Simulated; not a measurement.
# The antisite Zn_Ca in CaZnC2O6 (R-3) at charge 0, part 2 of 2

Aim: the structure, spin and electronic states of Zn_Ca in CaZnC2O6 (R-3) with charge 0. The model is a cell of 80 host atoms with 1 Ca taken out and 1 Zn put in.

Plane-wave PAW DFT, PBEsol; relaxation and single points of a defect supercell.

So far: The starting structure; Relaxation, PBEsol.

### Step 3. Single point

Level of this step: plane-wave PAW DFT, PBEsol; single point of a neutral defect supercell on the structure relaxed with PBEsol.

Defect states can disperse in a cell of this size, so the energy is taken again at a 2×2×2 shifted mesh, on the relaxed structure. This run also reports how far each state near the gap is spread.

The sampling is now a 2×2×2 shifted mesh.

File q0.point/input.yaml:

```yaml
crystal:
  checkpoint: "../q0.relax.run"
  host: checkpoint
basis:
  ecutwfc: 420
  xc_grid: 2
hamiltonian:
  xc: pbesol
kpoints:
  mp_grid: { grid: [2, 2, 2], shift: [0.5, 0.5, 0.5] }
scf:
  occupations: { method: fermi_dirac, width: 0.01 }
  max_iter: 100
output:
  forces: true
  eigenvalues: true
  charged_corrections:
    epsilon: [3.38, 3.38, 2.61]
    static_epsilon: [10.54, 10.54, 8.61]
    defect_position: [0.5, 0.5, 0.5]
  eigenstates: { localisation: true }
  populations: true
  band_densities: [{ bands: [v1, v1] }, { bands: [c1, c1] }]
  write_density: true
  write_potential: true
  volumetric_format: npy
  elf: true
checkpoint:
  read: "../q0.relax.run"
  write: "../q0.point.run"
  compress: false
  write_wavefunctions: false
  write_every: 100000
```

Launch:

```sh
$ dft run input.yaml --threads 4 --pin off --max-ram 7536MiB --backend cpu --events-out ev --progress --plain --runs-dir out
```

Numbers of over 12 decimals in the logs are rounded to 6 here.

What it wrote:

```text
[...]
crystal.checkpoint: the structure is that of <dir>, a `relax` run, at its step 6: its result, under pbesol at a charge of 0 e; 80 atoms read, 0 with a starting moment; crystal.structure_sha256 for this input is
[...]
Crystal: 80 atoms, lattice volume = 851.613 Å³
Basis set: ecut = 420 eV, 16631 PW (Γ), exchange–correlation on 162×162×162 points (8 copies of the dense FFT grid, shifted against one another)
Bands: 345, of which v1, the nominal top of the filled ones, is band 265 counted from 1 (264 counted from 0)
Symmetry: 1 space group operations
[...]
k-points: 4 of 8 (time reversal used)
[...]
SCF iter   7: F=-72977.651572 eV  HF=-72977.651572 eV  |F-HF|=2.62e-8  |Δ(HF+E_count)|=   2.03e-7  Δρ=3.03e-6  dr2=6.45e-8  ethr=1.89e-11  ⟨swp⟩=13.0  Hψ=9965  notcnv=0
SCF 1 converged in 7 iterations: F = -72977.651572 eV  dr2 = 6.45e-8
[...]
SCF converged after 7 iterations
Free energy (F): -72977.651572 eV
[...]
Internal energy: -72977.651572 eV  (E = F + TS)
E sigma→0 (E₀):  -72977.651572 eV
Fermi energy:    7.501588 eV
[...]
--- Forces (eV/Å), atoms counted from 1 ---
  atom   1  Ca     0.00072925     0.00036092    -0.00022327
  atom   2  Zn     0.00002806     0.00015282    -0.00488394
  [... 10 atoms left out ...]
  atom  13  C      0.00831005     0.00822277    -0.00663088
  [... 6 atoms left out ...]
  atom  20  O      0.01206658    -0.00654583     0.00413638
  [... 8 atoms left out ...]
  atom  29  O     -0.01254869    -0.00710526     0.00436824
  [... 4 atoms left out ...]
  atom  34  C      0.01035090    -0.00358734     0.00586731
  atom  35  O      0.00050247    -0.01405150    -0.00386826
  [... 12 atoms left out ...]
  atom  48  O      0.00114191     0.01318688     0.00347172
  [... 5 atoms left out ...]
  atom  54  C     -0.00363153     0.01142873     0.00639029
  [... 1 atom left out ...]
  atom  56  O      0.01172513     0.00681426    -0.00325045
  [... 10 atoms left out ...]
  atom  67  O     -0.01287961     0.00740323    -0.00286396
  [... 3 atoms left out ...]
  atom  71  Zn    -0.00040120     0.00002895    -0.00026489
  [... 9 atoms left out ...]
  max |Σ_I F_I| component: 5.31e-6 eV/Å
--- Band table (eV) ---
[...]
[... further k-points left out ...]
--- Löwdin populations: 80 sites ---
  site symbol       q [e]
     0     Ca      8.2954
     1     Zn     10.5105
  [... 10 atoms left out ...]
    12      C      3.2989
  [... 6 atoms left out ...]
    19      O      6.6301
  [... 8 atoms left out ...]
    28      O      6.6301
  [... 4 atoms left out ...]
    33      C      3.2989
    34      O      6.6300
  [... 12 atoms left out ...]
    47      O      6.6301
  [... 5 atoms left out ...]
    53      C      3.2989
  [... 1 atom left out ...]
    55      O      6.6301
  [... 10 atoms left out ...]
    66      O      6.6301
  [... 3 atoms left out ...]
    70     Zn     10.5313
  [... 9 atoms left out ...]
  spilling = 0.010290 (of n_electrons = 530.000000)
--- Band densities, each state counted as filled ---
  window                                       electrons  max residual (eV)  cut levels
  bands: [v1, v1]                               2.000000             1.9e-9           1
  bands: [c1, c1]                               2.000000             1.3e-4           0
```

Wall time 96 s (4 threads of Arm Neoverse V2, shared host); peak memory 5 GiB; 6.1 min of CPU time.

Under PBEsol at a 2×2×2 shifted mesh the largest force component on this structure is 0.02 eV/Å.

From eigenstates.tsv, first k-point; energies on the run's zero. The participation number counts the atoms that a state is spread over, of 80; bands count from 0.

```tsv
spin	band	energy (eV)	occupation	participation	largest share on	share
both	259	5.335	2.00	28.1	O40	0.05
both	260	5.396	2.00	37.1	O67	0.05
both	261	5.396	2.00	37.2	O48	0.05
both	262	5.463	2.00	27.6	O19	0.05
both	263	5.481	2.00	32.4	O26	0.05
both	264	5.481	2.00	32.4	O75	0.05
both	265	9.515	0.00	57.4	Zn2	0.03
both	266	9.684	0.00	57.5	Zn71	0.05
both	267	10.032	0.00	23.8	Zn71	0.12
both	268	10.440	0.00	42.9	C74	0.04
both	269	10.578	0.00	13.5	C73	0.17
```

Under PBEsol at the first k-point of a 2×2×2 shifted mesh, the highest filled state is spread over 32 of 80 atoms, and the lowest empty one, 4.03 eV above it, is spread over 57 of 80 atoms.

Löwdin populations of the atoms near the centre, and their excess over far atoms of the same element, which can also hold differences between inequivalent host sites (the log counts sites from 0):

```tsv
atom	distance from the centre (Å)	electrons	excess
Zn71	0.00	10.531	0.021
O20	2.18	6.630	-0.020
O35	2.19	6.630	-0.020
O56	2.19	6.630	-0.020
O29	2.19	6.630	-0.020
O48	2.19	6.630	-0.020
O67	2.19	6.630	-0.020
C54	3.05	3.299	-0.007
```

Smooth density of the highest filled band in the ac plane at fractional y = 0.500, through the centre, with atoms of O and Ca and Zn within 0.45 Å of it.

Values in units of 1e-2 Å⁻³, 13 rows by 16 columns, each cell a mean:
```
0.1 0.1 0.2 0.3 0.0 0.1 0.1 0.0 0.0 0.0 0.1 0.1 0.0 0.1 0.1 0.0
0.2 0.1 0.0 0.0 0.1 0.1 0.0 0.0 0.0 0.0 0.0 0.0 0.2 0.1 0.0 0.1
0.7 3.7 0.3 0.0 0.8 4.0 0.3 0.0 0.0 0.0 0.0 0.0 0.4 1.6 0.4 0.0
0.1 1.7 2.0 0.7 0.1 1.2 7.4 1.6 0.0 0.0 0.0 0.0 0.0 0.2 3.9 0.8
0.1 0.0 0.2 0.4 0.0 0.0 0.8 1.3 0.2 0.0 0.0 0.0 0.0 0.0 0.2 0.4
0.0 0.0 0.0 0.0 0.2 0.3 0.1 1.2 0.3 0.0 0.1 0.0 0.0 0.0 0.0 0.1
0.1 0.0 0.0 0.0 0.1 0.3 0.1 2.7 5.9 0.2 0.4 0.2 0.0 0.0 0.0 0.0
0.1 0.0 0.0 0.0 0.0 0.0 0.0 0.0 0.5 0.1 0.1 0.2 0.0 0.0 0.0 0.0
0.4 0.6 0.0 0.0 0.0 0.0 0.0 0.1 1.1 2.8 0.1 0.0 0.4 0.7 0.0 0.0
0.2 3.5 1.2 0.1 0.0 0.0 0.0 0.0 0.3 5.7 3.7 0.4 0.2 1.5 3.5 0.4
0.1 0.0 1.1 0.9 0.0 0.0 0.0 0.0 0.0 0.0 2.0 1.5 0.1 0.0 1.7 1.3
0.1 0.0 0.0 0.1 0.0 0.0 0.0 0.0 0.0 0.0 0.0 0.1 0.1 0.1 0.0 0.2
0.1 0.1 0.1 0.0 0.1 0.1 0.0 0.0 0.0 0.0 0.1 0.0 0.2 0.3 0.1 0.1
```
Columns run along a (12.0 Å), rows up along c (12.0 Å). Atoms in or near the plane, at fractional coordinates: O at (0.14, 0.25), O at (0.14, 0.75), Ca at (0.00, 0.00), O at (0.37, 0.25), Ca at (0.00, 0.50), O at (0.37, 0.74), O at (0.63, 0.26), O at (0.63, 0.75), Ca at (0.50, 0.00), O at (0.86, 0.25), Zn at (0.50, 0.50), O at (0.86, 0.75).

Smooth density of the lowest empty band in the ac plane at fractional y = 0.500, through the centre, with atoms of O and Ca and Zn within 0.45 Å of it.

Values in units of 1e-2 Å⁻³, 13 rows by 16 columns, each cell a mean:
```
0.1 0.0 0.0 0.1 0.1 0.1 0.0 0.0 0.1 0.0 0.0 0.0 0.0 0.0 0.0 0.0
0.0 0.0 0.0 0.0 0.0 0.1 0.0 0.0 0.0 0.0 0.0 0.0 0.0 0.1 0.0 0.0
0.1 0.2 0.3 0.0 0.1 0.5 0.1 0.0 0.1 0.2 0.4 0.0 0.1 0.7 0.1 0.0
0.1 0.1 0.7 0.1 0.0 0.9 0.7 0.1 0.1 0.2 1.2 0.2 0.0 0.5 0.4 0.1
0.0 0.0 0.1 0.1 0.0 0.1 0.1 0.0 0.0 0.0 0.1 0.1 0.0 0.0 0.0 0.0
0.0 0.0 0.0 0.0 0.0 0.0 0.1 0.1 0.1 0.0 0.0 0.0 0.0 0.0 0.0 0.0
0.1 0.0 0.0 0.1 0.0 0.0 0.1 0.1 0.0 0.1 0.0 0.0 0.1 0.1 0.0 0.1
0.0 0.0 0.0 0.0 0.0 0.0 0.0 0.1 0.1 0.1 0.1 0.0 0.0 0.0 0.0 0.0
0.0 0.1 0.1 0.0 0.0 0.2 0.0 0.0 0.1 0.1 0.1 0.0 0.0 0.2 0.0 0.0
0.1 0.2 0.9 0.1 0.0 1.1 0.5 0.1 0.1 0.4 1.3 0.1 0.0 0.7 0.3 0.1
0.0 0.0 0.3 0.2 0.0 0.1 0.2 0.1 0.1 0.0 0.2 0.1 0.0 0.1 0.2 0.1
0.0 0.0 0.0 0.0 0.0 0.0 0.0 0.0 0.0 0.0 0.0 0.0 0.0 0.0 0.0 0.0
0.1 0.0 0.0 0.0 0.0 0.0 0.0 0.1 0.1 0.0 0.0 0.1 0.1 0.0 0.0 0.1
```
Columns run along a (12.0 Å), rows up along c (12.0 Å). Atoms in or near the plane, at fractional coordinates: O at (0.14, 0.25), O at (0.14, 0.75), Ca at (0.00, 0.00), O at (0.37, 0.25), Ca at (0.00, 0.50), O at (0.37, 0.74), O at (0.63, 0.26), O at (0.63, 0.75), Ca at (0.50, 0.00), O at (0.86, 0.25), Zn at (0.50, 0.50), O at (0.86, 0.75).

Valence density in the ac plane at fractional y = 0.500, through the centre, with atoms of O and Ca and Zn within 0.45 Å of it. It is the smooth field of the valence electrons, not physical close to the nuclei.

Ten steps, logarithmic in the rise over the least value, from '0' (0 e/Å³) to '9' (26 e/Å³), each cell a mean:
```
6652001000000003566520011000000035
4543100100000000145431000000000001
0121000001000000001210000111100000
1121000001221000011210000023321000
1245310001344310012443100024554100
0146652001356641002466520002566420
0024665200135663100246642000246531
0001344310002454200013543100012331
0000012210000122100000122100000111
0000000011000122110000001100001232
4200000000110135641000000001001455
6530000000011126996200000000100356
6652001100000002698521110000000035
4543100000000000134421011000000001
0121000001110000011110000111000000
0121000001332100012321000023320000
0244310001355420012565310014553100
0146652000256652001467631002566420
0024665200024664100135652000246531
0001354310001233200002332100013331
0000012210000011100000111100000111
0000000110000123200000000000001232
4200000000100145542000000001001455
6530000000010035665300000000000356
```
Columns run along a (12.0 Å), rows up along c (12.0 Å). Atoms in or near the plane, at fractional coordinates: O at (0.14, 0.25), O at (0.14, 0.75), Ca at (0.00, 0.00), O at (0.37, 0.25), Ca at (0.00, 0.50), O at (0.37, 0.74), O at (0.63, 0.26), O at (0.63, 0.75), Ca at (0.50, 0.00), O at (0.86, 0.25), Zn at (0.50, 0.50), O at (0.86, 0.75).

### Step 4. Another attempt

The same state is set up once more, with less care.

File q0.try0/input.yaml:

```yaml
crystal:
  lattice:
    - [4.80970327, 2.77688344, 10.62710257]
    - [-4.80970327, 2.77688344, 10.62710257]
    - [0.0, -5.55376699, 10.62710255]
  atoms:
    - { symbol: Ca, position: [6.153e-05, 0.0004969, -0.00047689] }
    - { symbol: Zn, position: [0.24901383, 0.24940015, 0.24844884] }
[... 10 atom lines left out ...]
    - { symbol: C, position: [0.38416238, 0.37634996, 0.86965609] }
[... 6 atom lines left out ...]
    - { symbol: O, position: [0.48877822, 0.26297326, 0.62823492] }
[... 2 atom lines left out ...]
    - { symbol: C, position: [0.37600903, 0.87056919, 0.38355857] }
[... 5 atom lines left out ...]
    - { symbol: O, position: [0.26266256, 0.62920231, 0.48808994] }
[... 4 atom lines left out ...]
    - { symbol: C, position: [0.13001301, 0.61643188, 0.6235305] }
    - { symbol: O, position: [0.37133857, 0.51180018, 0.73703197] }
[... 7 atom lines left out ...]
    - { symbol: C, position: [0.87026761, 0.38453297, 0.37536017] }
[... 4 atom lines left out ...]
    - { symbol: O, position: [0.62889806, 0.48914757, 0.2619325] }
[... 5 atom lines left out ...]
    - { symbol: C, position: [0.62422298, 0.13033396, 0.6154307] }
[... 1 atom line left out ...]
    - { symbol: O, position: [0.73763322, 0.37171339, 0.5108008] }
[... 10 atom lines left out ...]
    - { symbol: O, position: [0.51145164, 0.73793263, 0.37073179] }
[... 3 atom lines left out ...]
    - { symbol: Zn, position: [0.50013202, 0.50045125, 0.49947555] }
[... 8 atom lines left out ...]
    - { symbol: O, position: [0.99067272, 0.74556674, 0.6326248] }
  host:
    repeats: [2, 2, 2]
    atoms:
      - { symbol: Ca, position: [0.0, 0.0, 0.0] }
      - { symbol: Zn, position: [0.5, 0.5, 0.5] }
      # ... 8 more atoms of the perfect host
basis:
  ecutwfc: 420
  xc_grid: 2
hamiltonian:
  xc: pbesol
kpoints:
  mp_grid: { grid: [1, 1, 1], shift: [0.25, 0.25, 0.25] }
scf:
  occupations: { method: fixed }
  max_iter: 80
output:
  forces: true
  eigenvalues: true
  charged_corrections:
    epsilon: [3.38, 3.38, 2.61]
    static_epsilon: [10.54, 10.54, 8.61]
    defect_position: [0.5, 0.5, 0.5]
magnetization:
  spin_polarized: true
  initial_magnetization: 1
```

What it wrote:

```text
Error: inconsistent input (scf.occupations.method, magnetization): a σ = 0 step fill (method: fixed, or a smearing width below the step floor) with no hard lock on the total moment puts the same N_el/2 bands in each spin channel, which gives a total moment of [...]
```

Wall time 0.11 s (4 threads); peak memory 0.084 GiB.

The program refused the input before any cycle.

The program's message: “Error: inconsistent input (scf.occupations.method, magnetization): a σ = 0 step fill (method: fixed, or a smearing width below the step floor) with no hard lock on the total moment puts the same N_el/ …”

The fault put into the input: an impossible spin.

What was changed: magnetization = {"spin_polarized": true, "initial_magnetization": 1}.

From the caveats of place-levels on the PBEsol run of this state at a 2×2×2 shifted mesh, each cut to its opening words:

- charge 0: its displacements don't fall off away from the defect: farther atoms stand 0.022 Å off the host's places

### Step 5. Outcome

```
charge                                                                 : 0
total moment                                                           : none, the run has no spin polarisation
energy gained in the first finished relaxation of this state as set up : 3.28 eV, from the randomly displaced start
largest displacement from the ideal sites                              : 0.18 Å
neighbours of Zn71                                                     : O 2.19, O 2.19, O 2.19, O 2.19, O 2.19, O 2.19 Å
move of Zn71 off its site                                              : 0.00 Å
highest filled state at the first k-point                              : spread over 32 of 80 atoms
lowest empty state at the first k-point                                : 4.03 eV above it, spread over 57 of 80 atoms
```

In words: At charge 0 the cell relaxes by 3.28 eV from its start (a figure that depends in part on that start) in its first finished relaxation; after the last one (PBEsol) atoms stand up to 0.18 Å from the ideal sites; at the first k-point the highest filled state is spread over 32 of 80 atoms and the lowest empty one lies 4.03 eV above it. place-levels (PBEsol) holds charge 0 at 0 μB, and puts (+1/0) at 0.00 eV (with band filling) and (0/−1) at 4.30 eV above the valence top, with a gap of 4.05 eV. The energy fell by 3.279 eV from the randomly displaced start; against the sites as typed, O67 ends farthest off, by 0.18 Å, once the mean shift is taken out. Keep in mind: PBEsol makes the gap too small and tends to spread out bound carriers.

[Logs are printed without paths, hosts, clocks, repeated set-up lines and the standing remarks that a program may print on its own settings, such as how far it seeks lower states.]

[Hosts, paths, dates, database ids (printed as entryN), source tags and the programs' standing remarks are cut or masked in the printed files.]

[A defect's name tells the site on which it was built; relaxed atoms can leave that site.]

[For some hosts the program warned that the k-mesh of the response run may be too coarse for force constants and the static dielectric constant; such warnings are not shown here.]
